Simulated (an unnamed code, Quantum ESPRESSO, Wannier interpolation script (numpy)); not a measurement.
# VS2: intrinsic Hall effects, part 3 of 3

How large a transverse current does the Berry curvature of VS2 drive, and how does it follow the filling?

unnamed code; PBE with U = 3.2 eV on V, plane waves, spinors with spin–orbit coupling; Wannier interpolation.

So far. Step 4 (Sums over the zone): On the meshes from coarse to fine the spin Hall component z:xy at 300 K reads 32, 33 and 33 (hbar/e) S/cm. The last step changes it by under 1 %, so at the Fermi energy the sum has settled for this model. Step 5 (The same on the program's own minimised functions): On the same mesh the Hall value goes from 67.6 to 58.6 S/cm, a change of 13 %. The Nernst value goes from 0.80 to 0.71 A/(m K).

### 6. Another try

Level of this step: Wannier interpolation of PBE+U plane-wave DFT on spinors with spin-orbit coupling, norm-conserving fully relativistic potentials; rigid bands, intrinsic parts; majority spin along the axis (Wannier interpolation script (numpy)).

One choice of the model is changed to see whether the results hang on it: a narrow outer window.

The input, berry.in:

```
seed = w
model = projections
fermi_energy = 8.36875
temperature = 300
threads = 4
electrons = 17
moments = 0.000 0.000 1.219  -0.000 -0.000 -0.119  -0.000 -0.000 -0.119
meshes = 30 30 18  70 70 42
reduce_mesh = true
frozen_window = -6.22 11.37
subspace_iterations = 15
spread_steps = 150
start = atomic
broadening = 0.05
outer_window = -6.22 16.64
bands_file = bands.tsv
path = 0 0 0  0.5 -0 0  0.33333333 0.33333333 0  0 0 0  0 0 0.5  0.5 -0 0.5
check_window = 1.5
```

The run is started by

```
$ python berry.py berry.in
```

The program printed:

```text
Wannier interpolation of Berry-phase quantities

 bands 54, functions 28, k-points 75 (5 5 3), neighbours 8
 states in the outer window: 28 to 32; frozen: 22 to 24
 subspace: Omega_I = 37.3803 A^2 after 15 iterations; least singular value of the projections 1.82e-11; spread descent 19 steps; share on the trial orbitals 0.9733
 total spread 74.8145 A^2
   n      centre (A)                     spread (A^2)
   1    0.0004    0.0002    0.0224    10.8423
   2   -0.0004    0.0001   -0.0076    14.6546
   3    0.0000    0.0000   -0.0002     0.8146
   4    0.0000    0.0000    0.0008     1.2151
   5    0.0000    0.0000    0.0000     0.8789
   6    0.0000    0.0000    0.0000     1.0219
[...]
sums are averaged over 12 operations of the point group (6 with time reversal)
 Fermi level of the model for 17 electrons at 300 K: 8.3745 eV (+6 meV from the typed one)

 bands on the path within 1.5 eV of the Fermi level: miss against the run's own, r.m.s. 23.2 meV, largest 117 meV (928 levels)
 model ready after 4 s

 anomalous Hall conductivity at the Fermi level (S/cm)
   mesh            T = 0: yz          zx          xy    |  T: yz          zx          xy       seconds   points summed
   30   30   18          0.0         0.0        62.0  |         0.0         0.0        61.1       7.1     16200
   70   70   42          0.0         0.0        45.9  |         0.0         0.0        59.5       9.1     21600
 mesh 30 30 18: spin Hall z:xy x:yz y:zx      32.3      -9.5       1.6; orbital    -752.9     -91.1    1092.3; Nernst   0.000   0.000   0.579
 mesh 70 70 42: spin Hall z:xy x:yz y:zx      33.3      -9.5       1.9; orbital    -750.8     -92.3    1090.1; Nernst   0.000   0.000   0.728
 largest part removed by the averaging on the shifted mesh 30 30 18 (noise of model and mesh): ahc 1, shc 0, ohc 6

 at the Fermi level, T = 300 K: states below 17.000, density of states 0.136 /eV a cell
 anomalous Nernst conductivity yz zx xy (A/(m K)):     0.000     0.000     0.728
 plasma energies xx yy zz (eV):    0.498    0.498    0.173
 spin moment of the model (muB):    0.000    0.000    0.999
 orbital moment about the atoms (muB):   0.0000   0.0000  -0.0205
 spin Hall conductivity ((hbar/e) S/cm); rows current, columns field
   x         7.0        0.0        0.0
             0.0       -7.0       -9.5
             0.0       -1.9        0.0
   y         0.0       -7.0        9.5
            -7.0        0.0        0.0
             1.9        0.0        0.0
   z         0.0       33.3        0.0
           -33.3        0.0        0.0
             0.0        0.0        0.0
 orbital (atom-centred) Hall conductivity ((hbar/e) S/cm); rows current, columns field
   x        57.1        0.0        0.0
             0.0      -57.1      -92.3
             0.0    -1090.1        0.0
   y         0.0      -57.1       92.3
           -57.1        0.0        0.0
          1090.1        0.0        0.0
   z         0.0     -750.8        0.0
           750.8        0.0        0.0
             0.0        0.0        0.0
[...]
done after 20 s
```

Wall time 20 s (4 threads of Arm Neoverse V1, shared host); peak memory 0.31 GiB.

Numbers from this step:

| Quantity | Value |
| --- | --- |
| gauge-invariant spread | 37.38 Å² |
| miss along the path near the Fermi energy, r.m.s. | 0.02323 eV |
| miss along the path near the Fermi energy, largest | 0.1174 eV |
| total spread | 74.81 Å² |

On the same mesh the Hall value goes from 67.6 to 59.5 S/cm, a change of 12 %. The Nernst value goes from 0.80 to 0.73 A/(m K).

### 7. A variant

One choice of the model is changed to see whether the results hang on it: a long subspace iteration.

Edit berry.in of step 6 so:

```diff
@@ -9,4 +9,4 @@
 reduce_mesh = true
+outer_window = -6.22 21.58
 frozen_window = -6.22 11.37
-subspace_iterations = 15
 spread_steps = 150
@@ -14,3 +14,3 @@
 broadening = 0.05
-outer_window = -6.22 16.64
+subspace_iterations = 120
 bands_file = bands.tsv
```

The run is started by

```
$ python berry.py berry.in
```

The program printed:

```text
Wannier interpolation of Berry-phase quantities

 bands 54, functions 28, k-points 75 (5 5 3), neighbours 8
 states in the outer window: 38 to 45; frozen: 22 to 24
 subspace: Omega_I = 30.4033 A^2 after 97 iterations; least singular value of the projections 2.57e-01; spread descent 150 steps; share on the trial orbitals 0.9803
 total spread 35.6798 A^2
   n      centre (A)                     spread (A^2)
   1   -0.0005    0.0000    0.0000     3.7805
   2   -0.0004    0.0000    0.0000     3.9091
   3   -0.0005    0.0000    0.0000     0.8090
   4   -0.0005    0.0000    0.0000     1.0144
   5    0.0003    0.0000    0.0000     0.8763
   6    0.0005    0.0000    0.0000     0.8535
[...]
sums are averaged over 12 operations of the point group (6 with time reversal)
 Fermi level of the model for 17 electrons at 300 K: 8.3774 eV (+9 meV from the typed one)

 bands on the path within 1.5 eV of the Fermi level: miss against the run's own, r.m.s. 10.9 meV, largest 85 meV (922 levels)
 model ready after 16 s

 anomalous Hall conductivity at the Fermi level (S/cm)
   mesh            T = 0: yz          zx          xy    |  T: yz          zx          xy       seconds   points summed
   30   30   18          0.0         0.0        65.6  |         0.0         0.0        67.3       6.9     16200
   70   70   42          0.0         0.0        53.9  |         0.0         0.0        69.8       9.7     21600
 mesh 30 30 18: spin Hall z:xy x:yz y:zx      32.8     -10.9       1.5; orbital    -729.9    -134.6    1099.5; Nernst   0.000   0.000   0.673
 mesh 70 70 42: spin Hall z:xy x:yz y:zx      33.6     -11.1       1.5; orbital    -726.7    -134.6    1097.9; Nernst   0.000   0.000   0.823
 largest part removed by the averaging on the shifted mesh 30 30 18 (noise of model and mesh): ahc 0, shc 0, ohc 5

 at the Fermi level, T = 300 K: states below 17.000, density of states 0.134 /eV a cell
 anomalous Nernst conductivity yz zx xy (A/(m K)):     0.000     0.000     0.823
 plasma energies xx yy zz (eV):    0.475    0.475    0.176
 spin moment of the model (muB):    0.000    0.000    0.992
 orbital moment about the atoms (muB):   0.0000   0.0000  -0.0213
 spin Hall conductivity ((hbar/e) S/cm); rows current, columns field
   x         3.8        0.0        0.0
             0.0       -3.8      -11.1
             0.0       -1.5        0.0
   y         0.0       -3.8       11.1
            -3.8        0.0        0.0
             1.5        0.0        0.0
   z         0.0       33.6        0.0
           -33.6        0.0        0.0
             0.0        0.0        0.0
 orbital (atom-centred) Hall conductivity ((hbar/e) S/cm); rows current, columns field
   x        20.2        0.0        0.0
             0.0      -20.2     -134.6
             0.0    -1097.9        0.0
   y         0.0      -20.2      134.6
           -20.2        0.0        0.0
          1097.9        0.0        0.0
   z         0.0     -726.7        0.0
           726.7        0.0        0.0
             0.0        0.0        0.0
[...]
done after 32 s
```

The job ended after 33 s (4 threads; peak memory 0.31 GiB).

Numbers from this step:

- gauge-invariant spread: 30.40 Å²
- miss along the path near the Fermi energy, r.m.s.: 0.01095 eV
- miss along the path near the Fermi energy, largest: 0.08505 eV
- total spread: 35.68 Å²

On the same mesh the Hall value goes from 67.6 to 69.8 S/cm, a change of 3.4 %, so on this mesh it hardly hangs on this choice. The Nernst value goes from 0.80 to 0.82 A/(m K).

### 8. A check by hand

The volume an atom is 18.31 Å³, and its cube root, d = 2.64 Å, serves as a length scale. One conductance quantum over that length gives (e²/h)/d = 3.874×10⁻⁵ S / 2.64×10⁻⁸ cm = 1467 S/cm. The computed 68 S/cm is 0.05 of that. For a sample with a resistivity of 50 μΩ cm (σ = 2×10⁴ S/cm, a value assumed for the example) the Hall angle would be 68/20000 = 0.34 %.

### 9. Results

```
state                                                     : ferromagnetic
anomalous Hall conductivity at 300 K (yz, zx, xy)         : 0, 0, 68 S/cm
anomalous Nernst conductivity at 300 K (yz, zx, xy)       : 0, 0, 0.81 A/(m K)
spin Hall conductivity z:xy (spin:current,field) at 300 K : 33 (hbar/e) S/cm
Wannier functions                                         : 28, miss along the path 11 meV r.m.s. near the Fermi energy
```

At 300 K the intrinsic Hall conductivity along the spin axis is 68 S/cm. The spin Hall conductivity z:xy is 33 (hbar/e) S/cm, a small value. Two sets of Wannier functions give Hall values 13 % apart on the same mesh. A shift of the Fermi energy by ±0.1 eV moves the largest component between 28.7 and 200 S/cm, so doping, disorder or another functional can change it much. The Nernst value follows the slope of the Hall curve: the Mott formula on that slope gives 0.81 A/(m K) against 0.81 from the full integral. The curvature on the map reaches about 154 Å². The program's own scan, at 0 K and at its own Fermi energy (-2 meV from the script's), gives (0, 1, 47) S/cm (its stated error, up to 3.0, counts the sum alone), 0.77 S/cm from the script's 0 K value on the finest mesh. The script's fixed mesh converges poorly at 0 K, and the two use different Wannier functions. In the results only the spin Hall component with the spin along the moments is given; where spin–orbit splittings are small, it also hangs on the damping of close pairs (0.02 eV here). Only the intrinsic part is computed; wherever there are carriers, scattering adds side-jump and skew parts of either sign. The typed magnetic state was kept; it was not shown to be the lowest, and a real sample may order otherwise. The cell comes from a database of computed structures and need not be a phase that has been made.

[Logs and program files are shortened in this print: banners, set-up blocks, solver, clock and traceback lines can be left out without a mark of their own.]

[Logs are printed without paths, hosts, clocks, repeated set-up lines and the standing remarks that a program may print on its own settings, such as how far it seeks lower states.]

[Hosts, paths, dates, database ids (printed as entryN), source tags and the programs' standing remarks are cut or masked in the printed files.]

[Where a cell is said to come from a database of computed structures, the database is the Materials Project.]

[Lattice constants of own cells that a recipe calls measured were typed without a cited source.]

[This study's Quantum ESPRESSO runs used version 7.5.]
